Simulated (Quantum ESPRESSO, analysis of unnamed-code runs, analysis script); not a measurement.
# Calculated records

## Where Ti_Al puts its levels in AlP (F-43m) (Quantum ESPRESSO)

The cell holds 54 atoms: 26 Al, 27 P and 1 Ti. Its edges and angles: a = 11.598 Å, b = 11.598 Å, c = 11.598 Å, α = 60.0°, β = 60.0°, γ = 60.0°. It derives from AlP (space group F-43m). Nearest the centre at fractional (0.333, 0.667, 0.667): Ti35 at 0.04 Å, P36 at 2.38 Å, P34 at 2.41 Å, P18 at 2.42 Å, P30 at 2.42 Å, Al53 at 3.86 Å, Al31 at 3.87 Å, Al33 at 3.87 Å.

```yaml
method: Quantum ESPRESSO plane-wave DFT, PBEsol, GBRV 1.5 PBEsol potentials; relaxation of all atoms of a defect supercell (and 4 further levels or steps)
program: Quantum ESPRESSO 7.5 and analysis script
settings_of_one_run: k points one point (1/4, 1/4, 1/4), cutoff 544.228 eV, 117 bands, valence P: 5.0, Al: 3.0, Ti: 12.0 e, potential kinds P: us, Al: us, Ti: us, pp set GBRV 1.5 PBEsol, ecut scale 0.9, cell from relaxed with Quantum ESPRESSO at this level in an earlier run
cost: 6 runs, 81 min in all on 4 MPI ranks of Arm Neoverse V1, shared host (the runs of this entry)
notes: The program’s warnings: negative rho and the system is metallic, specify occupations. Keep in mind: PBEsol makes the gap too small and tends to spread out bound carriers; force components of up to 0.19 eV/Å remain in a run at the final settings.
gap_of_the_host: 1.45 eV
level_plus_1_over_0: 0.94 eV above the valence top
formation_energy_at_charge_plus_1_fermi_level_at_the_valence_top_the_exchanged_atoms_from_their_elements: 0.12 eV
formation_energy_at_charge_0_fermi_level_at_the_valence_top_the_exchanged_atoms_from_their_elements: 1.06 eV
```

With Quantum ESPRESSO, Ti_Al has (+1/0) at 0.94 eV above the valence top, in a gap of 1.45 eV (charges 0 to +1 were run). The largest correction, 0.253 eV at charge +1, is 0.186 eV from the point charge and 0.067 eV from the shift.

[Logs are printed without paths, hosts, clocks, repeated set-up lines and the standing remarks that a program may print on its own settings, such as how far it seeks lower states.]

[Hosts, paths, dates, database ids (printed as entryN), source tags and the programs' standing remarks are cut or masked in the printed files.]
